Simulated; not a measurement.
# MgVCl2O (model structure): what the settings do to the optical spectrum, part 2 of 2

Aim: to see which settings the spectrum of MgVCl2O (model structure) depends on, and what each costs. The structure is a model built here, which may or may not match a known phase.

DFT, PBE+U, plane-wave PAW, default files, scalar-relativistic, independent-particle optical response without local fields.

So far. Step 4 (Functional PBEsol): The static polarisability goes from 1.16 to 1.19 Å, the least direct gap goes from 2.66 to 2.45 eV and the onset goes from 4.53 to 5.02 eV, at about the same cost. Step 5 (Functional r2SCAN): The static polarisability goes from 1.16 to 1.00 Å, the least direct gap goes from 2.66 to 3.76 eV and the onset goes from 4.53 to 5.53 eV, at 1.7 times the base run's time.

### Step 7. Settings drawn wide

A setting or two is moved away from the usual value to see whether the spectrum cares.

The input, input.yaml:

```yaml
crystal:
  lattice:
    - [4.3067857736, -0.0001586082, 0.0]
    - [0.0001454578, 3.9231054777, 0.0]
    - [0.0, 0.0, 18.28]
  atoms:
    - { symbol: V, position: [1.1068e-05, 0.500116762, 0.5], spin: 2.0 }
    - { symbol: Cl, position: [1.10639e-05, 0.000116466, 0.4102158601] }
    - { symbol: Cl, position: [1.10721e-05, 0.000117058, 0.5897841399] }
    - { symbol: Mg, position: [0.500011068, 0.000116762, 0.5] }
    - { symbol: O, position: [0.500011068, 0.500116762, 0.5] }
magnetization:
  spin_polarized: true
kpoints:
  mp_grid: { grid: [2, 2, 1] }
scf:
  occupations: { method: gaussian, width: 0.02 }
hamiltonian:
  xc: pbe
  pseudopotentials: { kind: paw }
  hubbard: [{ species: V, l: d, u_eff: 3.25 }]
output:
  optics:
    e_range: [0, 12]
    de: 0.05
    sigma: 0.1
    nscf_kmesh: { grid: [10, 10, 1] }
    bands: { spectra_wanted_up_to: 12 }
```

The run is started by

```
$ dft run input.yaml --threads 4 --pin off --max-ram 8192MiB --backend cpu --events-out ev --progress --plain --runs-dir out
```

Numbers of over 12 decimals in the logs are rounded to 6 here.

The log of the run:

```text
Warning: the atoms were moved onto the symmetric positions of the space group found under crystal.symmetry.tolerance 1.0e-5 (fractional; no operation is sought that the atoms, as they stand in a round, miss by more than twice it, and no atom is moved by as much as it), and the run uses the moved positions. Before a round's move an operation carried an atom to 2.32e-6 Å from where it should land, the largest such dist [...]
[...]
Crystal: 5 atoms, lattice volume = 308.858 Å³
Basis set: ecut = 420 eV, 6031 PW (Γ)
Bands: 28, of which v1, the nominal top of the filled ones, is band 22 counted from 1 (21 counted from 0)
Symmetry: 8 space group operations
[...]
k-points: 4
[...]
Starting moments: Σ|m| = 2 μB on 1 of 5 sites
[...]
SCF iter   1: F=—  HF=-7567.390946 eV  |F-HF|=—  |Δ(HF+E_count)|=         —  Δρ=3.28e-2 (↑3.28e-2 ↓2.71e-2)  dr2=9.84e0  dr2_m=6.92e-1  M=3.000 μB ∫|m|=3.183 μB  β_m=1.00  ethr=3.10e-3  ⟨swp⟩=10.6  Hψ=1187  notcnv=0
[...]
SCF iter  17: F=-7566.773254 eV  HF=-7566.773254 eV  |F-HF|=2.82e-11  |Δ(HF+E_count)|=  7.55e-11  Δρ=3.32e-8 (↑2.32e-8 ↓3.32e-8)  dr2=5.33e-12  dr2_m=9.70e-13  M=3.000 μB ∫|m|=3.130 μB  ethr=1.00e-12  ⟨swp⟩=10.6  Hψ=1008  notcnv=0
SCF 1 converged in 17 iterations: F = -7566.773254 eV  dr2 = 5.33e-12
[...]
NSCF: frozen V_eff on 36 k-points
output.optics: what the bands over the 67 summed would add to eps1, eps2 and the energy-loss function is held between a lower and an upper bound (9 Lanczos steps). eps1, eps2 and their loss function (loss_summed_bands) are given on every row as the summed bands alone make them. Along an axis, on a row where the two bounds hold the loss function to about 1 % of the greater of itself and 0.5 % of |1/eps|, its cell (loss_completed) is given, with the completed eps1 and eps2 that it is formed of (a cell that is left empty reads nan in the table and null in the record). The two bounds hold it so along every axis on all 241 rows up to 12.000 eV. [rest of the remark cut]
SCF converged after 17 iterations
Magnetization: 3.0000 μB (23.0000 up, 20.0000 down)
Absolute magnetization: 3.1297 μB (∫|ρ↑−ρ↓|, with the PAW one-centre terms)
[...]
Per-site moments (μB) at R_I (Å): [(2.244683, 0.888275), (-0.00546065, 1.055017), (-0.00546065, 1.055017), (0.00164874, 0.809141), (0.040221, 0.809141)]
Free energy (F): -7566.773254 eV
[...]
Internal energy: -7566.773254 eV  (E = F + TS)
E sigma→0 (E₀):  -7566.773254 eV
Fermi energy:    -0.403349 eV
[...]
--- Band table (eV; the first three rows and the last of 8) ---
  k-point 0 ↑: bands = [... 18 lower, -4.2398, -4.0742, -3.7795, -3.2666, -2.8742, 0.9151, 1.0773, 1.1399, ... 2 higher]
  k-point 1 ↑: bands = [... 18 lower, -4.9529, -3.6742, -3.4858, -3.4698, -3.0713, 0.9684, 1.1907, 3.1028, ... 2 higher]
  k-point 2 ↑: bands = [... 18 lower, -5.0894, -4.0981, -3.2219, -2.2669, -1.7218, 1.1529, 1.6311, 2.4525, ... 2 higher]
  k-point 3 ↓: bands = [... 18 lower, -4.6638, -4.1952, 2.2440, 2.3462, 2.4830, 3.1824, 3.5696, 3.6743, ... 2 higher]
Occupation matrices written to <dir>
```

Wall time 56 s (4 threads of Intel Xeon Platinum 8488C (Sapphire Rapids), shared host); peak memory 2.3 GiB.

The run finished with changed settings (kpoints.mp_grid.grid = [2, 2, 1]); it serves as a test.

The static polarisability goes from 1.16 to 1.17 Å, the least direct gap goes from 2.66 to 2.62 eV and the onset goes from 4.53 to 4.55 eV, at about the same cost.

The runs together, line E ∥ x. Table of absorbance of the free sheet, E ∥ x by photon energy; read off at these points:

| photon energy (eV) | sound run (%) | this run (%) |
| --- | --- | --- |
| 2.250 | 0 | 0 |
| 2.500 | 7.1e-4 | 0.00249 |
| 2.750 | 0.0383 | 0.0380 |
| 3.000 | 0.0161 | 0.0136 |
| 3.250 | 0.00550 | 0.00478 |
| 3.500 | 0.00198 | 0.00167 |
| 3.750 | 5.2e-4 | 4.1e-4 |
| 4.000 | 8.0e-4 | 6.9e-4 |
| 4.250 | 0.0720 | 0.0508 |
| 4.500 | 0.451 | 0.416 |
| 4.750 | 0.199 | 0.304 |
| 5.000 | 0.209 | 0.221 |
| 5.250 | 1.68 | 1.86 |
| 5.500 | 3.48 | 3.49 |
| 5.750 | 3.88 | 3.94 |
| 6.000 | 5.45 | 5.81 |
| 6.150 | 6.75 | 6.77 |
| 6.250 | 6.27 | 6.14 |
| 6.500 | 6.50 | 7.31 |
| 6.750 | 9.67 | 9.94 |
| 6.950 | 10.1 | 10.1 |
| 7.000 | 9.86 | 9.08 |
| 7.250 | 5.12 | 4.91 |
| 7.500 | 5.44 | 5.41 |
| 7.750 | 5.85 | 5.83 |
| 8.000 | 5.72 | 5.64 |
| 8.250 | 6.79 | 6.96 |
| 8.500 | 7.45 | 7.45 |
| 8.750 | 11.9 | 11.8 |
| 9.000 | 12.2 | 12.6 |
| 9.050 | 12.7 | 13.0 |
| 9.100 | 12.7 | 12.7 |
| 9.250 | 10.1 | 9.81 |
| 9.500 | 8.12 | 8.00 |
| 9.750 | 9.78 | 9.84 |
| 9.850 | 10.2 | 10.1 |
| 10.000 | 9.17 | 9.04 |
| 10.250 | 8.82 | 8.87 |
| 10.500 | 8.56 | 8.65 |
| 10.750 | 9.30 | 9.49 |
| 11.000 | 10.1 | 10.2 |
| 11.250 | 11.6 | 11.8 |
| 11.350 | 13.6 | 13.7 |
| 11.400 | 13.7 | 13.6 |
| 11.500 | 12.6 | 12.5 |
| 11.750 | 10.6 | 10.7 |
| 12.000 | 8.77 | 8.61 |

### Step 8. Functional LDA

The cell stays as it is, so only the potential changes with the functional.

This step: DFT, LDA+U, plane-wave PAW, default files, scalar-relativistic, independent-particle optical response without local fields.

Edit input.yaml of step 7 so:

```diff
@@ -14,3 +14,3 @@
 kpoints:
-  mp_grid: { grid: [2, 2, 1] }
+  mp_grid: { grid: [6, 7, 1] }
 scf:
@@ -18,3 +18,3 @@
 hamiltonian:
-  xc: pbe
+  xc: lda
   pseudopotentials: { kind: paw }
```

The log of the run:

```text
[...]
Crystal: 5 atoms, lattice volume = 308.858 Å³
Basis set: ecut = 420 eV, 6031 PW (Γ)
Bands: 28, of which v1, the nominal top of the filled ones, is band 22 counted from 1 (21 counted from 0)
[...]
k-points: 16 of 42
[...]
SCF 1 converged in 18 iterations: F = -7408.972007 eV  dr2 = 5.67e-13
[...]
SCF converged after 18 iterations
Magnetization: 3.0000 μB (23.0000 up, 20.0000 down)
[...]
Free energy (F): -7408.972007 eV
[...]
Fermi energy:    -0.772220 eV
[...]
(head of the table of spectra)
# eps_inf(xx yy zz) = 1.844136 1.874814 1.757129
# eps_inf_bands = all
# eps_inf_summed_bands(xx yy zz) = 1.810168 1.843094 1.722092
# eps_inf_completed(xx yy zz) = 1.844136 1.874814 1.757129
# k_sum = mesh_cells
# eps2_relative_error = 0.0008
# eps_inf_relative_error = 0.0046
# f_sum_n_eff(xx yy zz) = 21.109970 21.303485 20.539063 of n_electrons = 43.000000
# f_sum_n_eff_momentum_only(xx yy zz) = 22.333035 22.752151 22.024232
# n_bands = 67
# n_bands_set_by = photon_energy
# valid_up_to_ev = 16.162042
# evaluated_top_ev = 93.100000
# all_electron_strengths = true
# band_completion = completed
# lanczos_steps = 9
# wanted_up_to_ev = 12.000000
# change_inside_cells = 0.0007 (estimated)
```

Run time: 60 s. Hardware: 4 threads; peak memory 2.4 GiB; 3.9 min of CPU time.

Numbers from this step:

```
absolute magnetization                                : 3.121 μB
site moments                                          : 2.231, -0.004432, -0.004432, 0.002831, 0.03323 μB
static polarisability along x                         : 1.228 Å
onset (0.5 % absorbance, or the direct gap if higher) : 4.909 eV
strongest absorbance peak                             : 8.554 eV
peak absorbance                                       : 13.42 %
least direct gap on the mesh                          : 2.212 eV
bands summed                                          : 67
spectra valid up to                                   : 16.16 eV
program's estimate of the k-sum error in Im epsilon   : 0.08 %
electrons in the f-sum                                : 21.11
```

The runs together, line E ∥ x. Table of absorbance of the free sheet, E ∥ x by photon energy; read off at these points:

| photon energy (eV) | base run (%) | functional LDA (%) |
| --- | --- | --- |
| 2.000 | 0 | 8.1e-5 |
| 2.250 | 0 | 0.0349 |
| 2.500 | 7.1e-4 | 0.0228 |
| 2.750 | 0.0383 | 0.00622 |
| 3.000 | 0.0161 | 0.00184 |
| 3.250 | 0.00550 | 3.6e-4 |
| 3.500 | 0.00198 | 5.6e-4 |
| 3.750 | 5.2e-4 | 0.0485 |
| 4.000 | 8.0e-4 | 0.308 |
| 4.250 | 0.0720 | 0.179 |
| 4.500 | 0.451 | 0.158 |
| 4.750 | 0.199 | 0.226 |
| 5.000 | 0.209 | 1.35 |
| 5.250 | 1.68 | 3.41 |
| 5.500 | 3.48 | 4.14 |
| 5.750 | 3.88 | 5.83 |
| 6.000 | 5.45 | 6.80 |
| 6.150 | 6.75 | 6.08 |
| 6.250 | 6.27 | 6.98 |
| 6.500 | 6.50 | 9.75 |
| 6.750 | 9.67 | 8.14 |
| 6.950 | 10.1 | 5.68 |
| 7.000 | 9.86 | 5.47 |
| 7.250 | 5.12 | 5.61 |
| 7.500 | 5.44 | 6.02 |
| 7.750 | 5.85 | 6.06 |
| 8.000 | 5.72 | 6.54 |
| 8.250 | 6.79 | 7.02 |
| 8.500 | 7.45 | 12.8 |
| 8.550 | 7.72 | 13.4 |
| 8.750 | 11.9 | 11.9 |
| 9.000 | 12.2 | 11.5 |
| 9.100 | 12.7 | 10.7 |
| 9.250 | 10.1 | 9.61 |
| 9.500 | 8.12 | 8.43 |
| 9.750 | 9.78 | 8.44 |
| 9.850 | 10.2 | 8.48 |
| 10.000 | 9.17 | 8.78 |
| 10.250 | 8.82 | 8.34 |
| 10.500 | 8.56 | 8.38 |
| 10.750 | 9.30 | 9.76 |
| 11.000 | 10.1 | 10.9 |
| 11.200 | 10.7 | 12.8 |
| 11.250 | 11.6 | 12.5 |
| 11.400 | 13.7 | 12.3 |
| 11.500 | 12.6 | 11.5 |
| 11.750 | 10.6 | 9.39 |
| 12.000 | 8.77 | 8.70 |

The static polarisability goes from 1.16 to 1.23 Å, the least direct gap goes from 2.66 to 2.21 eV and the onset goes from 4.53 to 4.91 eV, at about the same cost.

### Step 9. Runs side by side

Missteps, static runs and runs along another axis are left out of this table.

Times are for 4 threads of Intel Xeon Platinum 8488C (Sapphire Rapids), shared host. Results by setting:

| no. | run | static polarisability along x (Å) | least direct gap on the mesh (eV) | onset (0.5 % absorbance, or the direct gap if higher) (eV) | time | memory (GiB) |
| --- | --- | --- | --- | --- | --- | --- |
| 1 | spectrum | 1.161 | 2.659 | 4.529 | 68 s | 2.4 |
| 2 | functional PBEsol | 1.190 | 2.449 | 5.024 | 60 s | 2.4 |
| 3 | functional r2SCAN | 1.001 | 3.762 | 5.533 | 1.9 min | 3.1 |
| 4 | functional LDA | 1.228 | 2.212 | 4.909 | 60 s | 2.4 |

### Step 10. Results

| Item | Value |
| --- | --- |
| static polarisability along x | 1.16 Å |
| onset (0.5 % absorbance, or the direct gap if higher) | 4.53 eV |
| strongest absorbance peak | 11.4 eV |
| peak absorbance | 13.7 % |

What this shows: The static polarisability, missteps apart, moves most in “functional r2SCAN” (-14 %), “functional LDA” (+6 %) and “functional PBEsol” (+2 %). The absorbance passes 0.5 % only at 4.53 eV, 1.87 eV above the least direct gap: the lowest transitions are weak or forbidden for this polarisation, or few states take part. Across the runs of step 9 the static polarisability along x runs from 1.00 Å (functional r2SCAN) to 1.23 Å (functional LDA), while the wall time spans a factor of 1.9. Excitons and phonon-assisted transitions are missing, and so are local fields. In the base run ε includes the program's bounded estimate of what the bands above those summed add. The magnetic state comes from one start and need not be the lowest. In the base run the cell is 18.3 Å high, and the in-plane polarisability is (ε − 1) times that height over 4π; a run in another cell uses its own height.

[Logs are printed without paths, hosts, clocks, repeated set-up lines and the standing remarks that a program may print on its own settings, such as how far it seeks lower states.]

[Hosts, paths, dates, database ids (printed as entryN), source tags and the programs' standing remarks are cut or masked in the printed files.]
